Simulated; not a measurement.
# Meshes and cutoff for the phonons of LiO2 (Fm-3m), part 3 of 3

How do the frequencies of LiO2 (Fm-3m) move with q mesh, k mesh and cutoff?

DFT PBE, scalar-relativistic, plane waves, PAW; PAW set soft_1.

So far, highest frequency on the path or at a solved wavevector (cm⁻¹): step 3 (response at finite wavevector) 508; step 4 (q mesh 2×2×2) 508; step 5 (k-mesh 18×18×18, q mesh 3×3×3) 505; step 8 (k-mesh 12×12×12, q mesh 2×2×2) 507; step 10 (k-mesh 24×24×24, q mesh 2×2×2) 509. The relaxed cell has a = 4.636 Å (conventional setting).

**14. Another cutoff, cutoff 290 eV, q mesh 2×2×2**

The cutoff is set to 290 eV on a small fixed q mesh.

input.yaml reads:

```yaml
crystal:
  lattice:
    - [0.0, 2.3179693984, 2.3179693984]
    - [2.3179693984, 0.0, 2.3179693984]
    - [2.3179693984, 2.3179693984, 0.0]
  atoms:
    - { symbol: Li, position: [0.0, 0.0, 0.0] }
    - { symbol: O, position: [0.25, 0.25, 0.25] }
    - { symbol: O, position: [0.75, 0.75, 0.75] }
kpoints:
  mp_grid: { grid: [16, 16, 16] }
hamiltonian:
  xc: pbe
  pseudopotentials: { kind: paw, paw: { folder: soft_1 } }
scf:
  occupations: { method: methfessel_paxton, width: 0.2 }
output:
  eigenvalues: true
phonons:
  method: dfpt
  qmesh: [2, 2, 2]
  temperatures: { t_max: 1000, t_step: 50 }
  qpath:
    path:
      - [[0.0, 0.0, 0.0], [0.5, 0.0, 0.5], [0.625, 0.25, 0.625]]
      - [[0.375, 0.375, 0.75], [0.0, 0.0, 0.0], [0.5, 0.5, 0.5], [0.5, 0.25, 0.75], [0.5, 0.0, 0.5]]
    npoints: 10
basis:
  ecutwfc: 290
```

Run with:

```sh
$ dft run input.yaml --threads 4 --pin off --max-ram 10240MiB --backend cpu --events-out ev --progress --plain --runs-dir out
```

Numbers of over 12 decimals in the logs are rounded to 6 here.

The log of the run:

```text
[...]
Crystal: 3 atoms, lattice volume = 24.909 Å³
Basis set: ecut = 290 eV, 283 PW (Γ), exchange–correlation on 40×40×40 points (8 copies of the dense FFT grid, shifted against one another)
Bands: 12, of which v1, the nominal top of the filled ones, is band 8 counted from 1 (7 counted from 0)
Symmetry: 48 space group operations
k-points: 145 of 4096
[...]
SCF iter   1: F=—  HF=-1333.754447 eV  |F-HF|=—  |Δ(HF+E_count)|=         —  Δρ=4.83e-2  dr2=4.12e-1  ethr=3.10e-3  ⟨swp⟩=5.0  Hψ=9121  notcnv=0
[...]
SCF iter   8: F=-1333.625969 eV  HF=-1333.625969 eV  |F-HF|=2.27e-13  |Δ(HF+E_count)|=  2.36e-11  S|Δr|=    0.00e0  Δρ=2.63e-8  dr2=7.70e-14  ethr=1.00e-12  ⟨swp⟩=5.1  Hψ=7034  notcnv=0
SCF 1 converged in 8 iterations: F = -1333.625969 eV  dr2 = 7.70e-14
[...]
SCF converged after 8 iterations
[...]
Free energy (F): -1333.625969 eV
[...]
Internal energy: -1333.624797 eV  (E = F + TS)
E sigma→0 (E₀):  -1333.625676 eV
Entropy (-TS):   -0.001172 eV (-0.391 meV/atom)
Fermi energy:    3.205222 eV
[...]
--- Band table (eV; the first three rows and the last of 145) ---
  k-point 0: bands = [... 4 lower, 0.6015, 0.6015, 3.3412, 3.3412, 3.3412, 14.6537, 17.2265, 17.2265]
  k-point 1: bands = [... 4 lower, 0.6132, 0.6132, 3.2902, 3.2962, 3.2962, 14.6776, 17.3191, 17.3191]
  k-point 2: bands = [... 4 lower, 0.6483, 0.6483, 3.1840, 3.1840, 3.1846, 14.7953, 17.5923, 17.5923]
  k-point 144: bands = [... 4 lower, -1.0639, 1.4595, 1.4595, 4.2618, 4.3038, 17.2781, 19.9715, 19.9715]
[...]
ASR residual: 1.434e-4 → 0.000e0 eV/Å²; symmetrization residual: 2.128e-7 eV/Å²
  ASR residual per site (eV/Å²): 1.43e-4 2.68e-5 2.68e-5
  Γ frequencies (cm⁻¹): 0.00 0.00 0.00 407.86 407.86 407.86 435.73 435.73 435.73
--- Phonons (arbitrary-q DFPT): 3 irreducible q on the 2×2×2 mesh ---
[...]
interpolated dispersion: 62 rows × 9 modes
[...]
```

It took 43 s on 4 threads of Arm Neoverse N1, shared host; peak memory 0.81 GiB; 2.7 min of CPU time.

The run finished; it serves as a test, and its numbers are not taken as the result.

**15. Another cutoff, cutoff 360 eV, q mesh 2×2×2**

The cutoff is set to 360 eV on a small fixed q mesh.

Changes to input.yaml since step 14:

```diff
@@ -28,2 +28,2 @@
 basis:
-  ecutwfc: 290
+  ecutwfc: 360
```

The log of the run:

```text
[...]
Crystal: 3 atoms, lattice volume = 24.909 Å³
Basis set: ecut = 360 eV, 387 PW (Γ), exchange–correlation on 48×48×48 points (8 copies of the dense FFT grid, shifted against one another)
Bands: 12, of which v1, the nominal top of the filled ones, is band 8 counted from 1 (7 counted from 0)
Symmetry: 48 space group operations
k-points: 145 of 4096
[...]
k-point 144: bands = [... 4 lower, -1.0520, 1.4549, 1.4549, 4.2378, 4.2813, 17.2680, 19.9908, 19.9908]
[...]
ASR residual: 9.778e-5 → 0.000e0 eV/Å²; symmetrization residual: 1.909e-7 eV/Å²
  ASR residual per site (eV/Å²): 9.78e-5 6.84e-6 6.84e-6
  Γ frequencies (cm⁻¹): 0.00 0.00 0.00 361.76 361.76 361.76 454.38 454.38 454.38
--- Phonons (arbitrary-q DFPT): 3 irreducible q on the 2×2×2 mesh ---
[...]
interpolated dispersion: 62 rows × 9 modes
[...]
[key lines of the parts left out:]
SCF converged after 8 iterations
Free energy (F): -1334.405886 eV
Fermi energy:    3.193489 eV
```

It took 65 s on 4 threads; peak memory 0.94 GiB; 4.1 min of CPU time.

The highest optical mode at the zone centre (no LO-TO term) is 454.4 cm⁻¹, +0.2 cm⁻¹ against the base run.

**16. Another cutoff, cutoff 550 eV, q mesh 2×2×2**

The cutoff is set to 550 eV on a small fixed q mesh.

Changes to input.yaml since step 15:

```diff
@@ -28,2 +28,2 @@
 basis:
-  ecutwfc: 360
+  ecutwfc: 550
```

The log of the run:

```text
[...]
Crystal: 3 atoms, lattice volume = 24.909 Å³
Basis set: ecut = 550 eV, 725 PW (Γ), exchange–correlation on 54×54×54 points (8 copies of the dense FFT grid, shifted against one another)
Bands: 12, of which v1, the nominal top of the filled ones, is band 8 counted from 1 (7 counted from 0)
Symmetry: 48 space group operations
k-points: 145 of 4096
[...]
k-point 144: bands = [... 4 lower, -1.0505, 1.4614, 1.4614, 4.2498, 4.2932, 17.2671, 19.9961, 19.9961]
[...]
ASR residual: 9.539e-5 → 0.000e0 eV/Å²; symmetrization residual: 2.070e-7 eV/Å²
  ASR residual per site (eV/Å²): 4.45e-6 9.54e-5 9.54e-5
  Γ frequencies (cm⁻¹): 0.00 0.00 0.00 368.17 368.17 368.17 454.58 454.58 454.58
--- Phonons (arbitrary-q DFPT): 3 irreducible q on the 2×2×2 mesh ---
[...]
interpolated dispersion: 62 rows × 9 modes
[...]
[key lines of the parts left out:]
SCF converged after 8 iterations
Free energy (F): -1334.494027 eV
Fermi energy:    3.198433 eV
```

The job ended after 1.7 min (4 threads; peak memory 1.3 GiB).

Frequencies (cm⁻¹) solved at each irreducible wavevector; negative means imaginary. Frequencies by wavevector, by row:

```csv
q in reciprocal lattice units,star,mode 1,mode 2,mode 3,mode 4,mode 5,mode 6,mode 7,mode 8,mode 9
0 0 0,1,0,0,0,368.2,368.2,368.2,454.6,454.6,454.6
0 0 -0.5,4,-370.8,-370.8,-323.7,-323.7,-66.3,277.7,463.9,463.9,501.6
0 -0.5 -0.5,3,199,199,275.6,275.6,279.5,339.8,432,508.5,508.5
```

The highest optical mode at the zone centre (no LO-TO term) is 454.6 cm⁻¹, +0.4 cm⁻¹ against the base run.

**17. The ladder**

Times are for 4 threads of Arm Neoverse N1, shared host. The series side by side:

```csv
no.,run,lowest frequency on the path (cm⁻¹),zero point energy (eV/cell),share of modes left out,highest frequency on the path or at a solved wavevector (cm⁻¹),highest optical mode at the zone centre (no LO-TO term) (cm⁻¹),time,memory (GiB)
1,dispersion,-370.3,0.1390,0.2466,508.3,454.2,8.2 min,3.1
2,q series,-370.3,0.1274,0.3096,508.3,454.2,68 s,1.1
3,q series,-326.7,0.1378,0.2502,504.7,453.8,4.9 min,2.4
4,cut series,-373.6,0.1253,0.3217,506.9,454.4,65 s,0.94
5,cut series,-370.8,0.1274,0.3109,508.5,454.6,1.7 min,1.3
```

The runs together. The phonon density of states by wavenumber; read off at these points; values in 1/cm⁻¹/cell:

```csv
wavenumber (cm⁻¹),dispersion,q series (2),q series (3),cut series (4),cut series (5)
-350.0,0.00451,0.00400,-,0.00447,0.00406
-300.0,0.00599,0.00884,0.00788,0.00914,0.00887
-250.0,0.00967,0.0100,0.00795,0.0104,0.0101
-225.0,0.0122,0.0107,0.00871,0.0112,0.0107
-200.0,0.00822,0.0119,0.0105,0.0128,0.0120
-150.0,0.00579,0.0108,0.00911,0.0108,0.0108
-100.0,0.00505,0.00558,0.00591,0.00549,0.00555
-50.0,0.00334,0.00321,0.00317,0.00334,0.00323
0.0,0.00325,0.00292,0.00294,0.00298,0.00292
50.0,0.00400,0.00348,0.00374,0.00358,0.00347
100.0,0.00705,0.00699,0.00805,0.00729,0.00699
150.0,0.0117,0.0120,0.0110,0.0113,0.0119
200.0,0.0126,0.0132,0.0115,0.0126,0.0132
250.0,0.0255,0.0196,0.0279,0.0201,0.0196
265.0,0.0301,0.0215,0.0324,0.0228,0.0216
300.0,0.00818,0.00355,0.00963,0.00319,0.00353
350.0,0.00453,6.1e-4,0.0029,4.4e-4,6.1e-4
400.0,0,0,0,0,0
450.0,0.0192,0.0262,0.0169,0.0264,0.0257
500.0,0.0572,0.0506,0.0556,0.0486,0.0512
```

The runs together, line Li. The partial phonon density of states, Li by wavenumber; read off at these points; values in 1/cm⁻¹/cell:

```csv
wavenumber (cm⁻¹),dispersion,q series (2),q series (3),cut series (4),cut series (5)
-375.0,5.0e-5,4.8e-5,-,8.8e-5,5.4e-5
-350.0,4.9e-4,4.4e-4,-,4.9e-4,4.4e-4
-325.0,6.1e-4,8.0e-4,2.3e-4,8.2e-4,8.1e-4
-300.0,5.8e-4,8.2e-4,9.6e-4,8.6e-4,8.2e-4
-275.0,6.2e-4,8.2e-4,0.00107,8.5e-4,8.2e-4
-250.0,8.6e-4,8.9e-4,9.6e-4,9.2e-4,8.9e-4
-225.0,0.00106,8.5e-4,0.00108,9.2e-4,8.5e-4
-200.0,8.9e-4,0.00104,1.0e-3,0.00104,0.00104
-175.0,7.2e-4,0.00122,0.00102,0.00119,0.00121
-150.0,5.8e-4,0.00118,9.8e-4,0.00104,0.00117
-125.0,8.7e-4,8.7e-4,7.3e-4,8.9e-4,8.9e-4
-100.0,4.9e-4,6.7e-4,7.6e-4,6.7e-4,6.5e-4
-75.0,6.3e-4,5.6e-4,7.3e-4,5.9e-4,5.4e-4
-50.0,6.3e-4,4.0e-4,4.8e-4,3.6e-4,4.2e-4
-25.0,1.7e-4,1.6e-4,1.1e-4,2.6e-4,1.7e-4
0.0,3.0e-5,5.6e-5,3.2e-5,4.6e-5,9.6e-5
25.0,4.8e-4,2.1e-4,2.6e-4,1.3e-4,1.9e-4
50.0,5.1e-4,4.4e-4,3.7e-4,4.9e-4,4.4e-4
75.0,8.5e-4,6.7e-4,9.6e-4,6.6e-4,6.8e-4
100.0,0.00112,0.00104,0.00128,0.00119,0.00105
125.0,0.00137,0.00123,0.00155,0.00123,0.00121
150.0,0.00172,0.00180,0.00160,0.00135,0.00178
175.0,0.00165,0.00133,0.00151,0.00120,0.00132
200.0,0.00175,8.1e-4,0.00136,6.5e-4,7.9e-4
225.0,0.00107,0.00107,0.00138,0.00110,0.00106
250.0,0.00175,9.3e-4,0.00136,9.0e-4,9.2e-4
275.0,9.5e-4,6.7e-4,9.4e-4,4.5e-4,6.6e-4
300.0,4.9e-4,1.5e-4,4.2e-4,1.4e-4,1.5e-4
325.0,3.6e-4,6.6e-5,2.1e-4,5.7e-5,6.6e-5
350.0,2.0e-4,1.9e-5,5.8e-5,9.9e-6,1.9e-5
375.0,6.1e-6,0,4.5e-6,0,0
400.0,0,0,0,0,0
425.0,9.0e-4,6.0e-4,8.6e-4,7.4e-4,5.3e-4
450.0,0.0167,0.0235,0.0150,0.0238,0.0230
475.0,0.0372,0.0412,0.0416,0.0420,0.0414
493.2,0.0570,0.0445,0.0582,0.0447,0.0445
500.0,0.0441,0.0394,0.0427,0.0371,0.0397
525.0,1.2e-4,1.4e-4,5.5e-5,1.2e-4,1.8e-4
```

**18. Summary of results**

```json
{
  "highest optical mode at the zone centre (no LO-TO term), k-mesh 6×6×6": "455 cm⁻¹",
  "highest optical mode at the zone centre (no LO-TO term), k-mesh 8×8×8": "455 cm⁻¹",
  "highest optical mode at the zone centre (no LO-TO term), k-mesh 12×12×12": "456 cm⁻¹",
  "highest optical mode at the zone centre (no LO-TO term), k-mesh 16×16×16": "454 cm⁻¹",
  "highest optical mode at the zone centre (no LO-TO term), k-mesh 24×24×24": "454 cm⁻¹",
  "highest optical mode at the zone centre (no LO-TO term), cutoff 170 eV": "666 cm⁻¹",
  "highest optical mode at the zone centre (no LO-TO term), cutoff 230 eV": "456 cm⁻¹",
  "highest optical mode at the zone centre (no LO-TO term), cutoff 290 eV": "436 cm⁻¹",
  "highest optical mode at the zone centre (no LO-TO term), cutoff 360 eV": "454 cm⁻¹",
  "highest optical mode at the zone centre (no LO-TO term), cutoff 550 eV": "455 cm⁻¹"
}
```

In words: The base run has imaginary modes (down to 370i cm⁻¹), and the series also tests whether they stay. Over the whole q mesh series, coarse runs included, the lowest frequency on the path runs from -370.3 to -326.7 cm⁻¹; the two finest runs still differ by up to 43.6 cm⁻¹, so convergence is not shown. The k mesh changes along this series too, so part of the change is its. Over the whole k mesh series, coarse runs included, the lowest mode on the q mesh (acoustic modes at Γ apart) runs from -376.6 to -363.2 cm⁻¹; from 16×16×16 on all solved modes stay within 2.1 cm⁻¹ of the finest run (24×24×24), against a tolerance of 5.1. Over the whole cutoff series, coarse runs included, the lowest mode on the q mesh (acoustic modes at Γ apart) runs from -599.1 to -232.4 cm⁻¹; the two finest runs still differ by up to 18.3 cm⁻¹ in a solved mode, so convergence is not shown. All runs share the cell relaxed at the base settings, which is not exactly at rest under another k mesh or cutoff. With no gap, or one that is small against the smearing, the frequencies hang on the k mesh and the smearing, most of all near Kohn anomalies. The phonon runs are without spin polarisation, although the cell has an odd electron count. These are harmonic frequencies at zero temperature: anharmonic shifts, linewidths and thermal expansion are left out.

[Logs are printed without paths, hosts, clocks, repeated set-up lines and the standing remarks that a program may print on its own settings, such as how far it seeks lower states.]

[Hosts, paths, dates, database ids (printed as entryN), source tags and the programs' standing remarks are cut or masked in the printed files.]
